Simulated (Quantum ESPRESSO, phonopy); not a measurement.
## SrO: free energy at 0 K against volume, fitted and tested on a withheld row

The database entry behind the starting cell differs from later determinations by our own check (about 0.5 % short), so it need not match the best structure at ambient conditions.

System: SrO, 1 Sr and 1 O in the cell, space group Fm-3m. From the study “SrO (Fm-3m): phonons against volume”.

Method: DFT PBE, scalar-relativistic, plane waves, GBRV ultrasoft pseudopotentials (Quantum ESPRESSO 7.5). Settings shared by all rows: cutoff 45 Ry. The q-mesh is coarse, and the expansion can converge slowly with it.

The table, with one value held back:

```
volume (Å³/atom)  free energy at 0 K (meV/atom)
          17.007                           6.97
           17.27                           2.61
          17.533                           0.52
          17.796                              ?
          18.059                           2.47
          18.409                           7.83
```

**Question.** Choose a law, fit it, and give the withheld free energy at 0 K (volume = 17.796 Å³/atom).

**Law.** Energy against volume follows the Birch–Murnaghan form, which is a polynomial in the Eulerian strain: second order (which fixes B′ at 4), a parabola in t = (V/17.796)^(−2/3) − 1. In symbols, E = c0 + c1 t + c2 t², with free energy at 0 K in meV/atom.

**Fit.** Least squares on 5 rows gives c0 = 0.5205, c1 = -101.18 and c2 = 10139.

```
volume (Å³/atom)           t  computed    fit  computed − fit
          17.007    0.030694      6.97  6.967           0.003
           17.27    0.020203      2.61  2.615          -0.005
          17.533   0.0099754      0.52  0.520           0.000
          18.059  -0.0097326      2.47  2.466           0.004
          18.409   -0.022324      7.83  7.832          -0.002
```

The slope vanishes at t = 0.00499, so the minimum lies at V = 17.796 × (1 + t)^(−3/2) = 17.66 Å³/atom. There B = V d²E/dV² = (4/9)(1 + t)² (d²E/dt²) / V = 82.6 GPa.

**Prediction.** At volume = 17.796 Å³/atom, t = 0, so the law predicts 0.520 meV/atom. The computed value is 0.52 meV/atom, within one unit of its last digit of the prediction. The row lies between fitted rows, so this is an interpolation. The miss is of the size of the rounding of the printed values.

Measured cost of this study's runs, whether or not they are used above (PBE, SrO, cutoff 45 Ry), on shared hosts:

| program | run | atoms | k-mesh | supercell | hardware | runs | wall time |
| --- | --- | --- | --- | --- | --- | --- | --- |
| Quantum ESPRESSO's pw.x | SCF | 2 | 6×6×6 | – | 4 MPI ranks of Intel Xeon 6975P-C (Granite Rapids) | 1 | 2.3 s |
| Quantum ESPRESSO's pw.x | cell relaxation | 2 | 8×8×8 | – | 4 MPI ranks of Intel Xeon 6975P-C (Granite Rapids) | 1 | 10 s |
| Quantum ESPRESSO's pw.x | SCF | 2 | 8×8×8 | – | 4 MPI ranks of Intel Xeon 6975P-C (Granite Rapids) | 6 | 3.6 to 4.4 s each |
| Quantum ESPRESSO's ph.x | phonons by linear response | 2 | 8×8×8 | – | 4 MPI ranks of Intel Xeon 6975P-C (Granite Rapids) | 6 | 25 to 28 s each |
| Quantum ESPRESSO's pw.x | SCF | 16 in the unit cell | 3×3×3 | 2×2×2 | 2 MPI ranks of Intel Xeon 6975P-C (Granite Rapids) | 7 | 80 s to 1.8 min each |

Each time is that of one step. Some steps read the files of earlier runs, which need not all be listed here.

[Logs are printed without paths, hosts, clocks, repeated set-up lines and the standing remarks that a program may print on its own settings, such as how far it seeks lower states.]

[Hosts, paths, dates, database ids (printed as entryN), source tags and the programs' standing remarks are cut or masked in the printed files.]

[A step with changed settings may run another functional than the one named; its input shows which.]
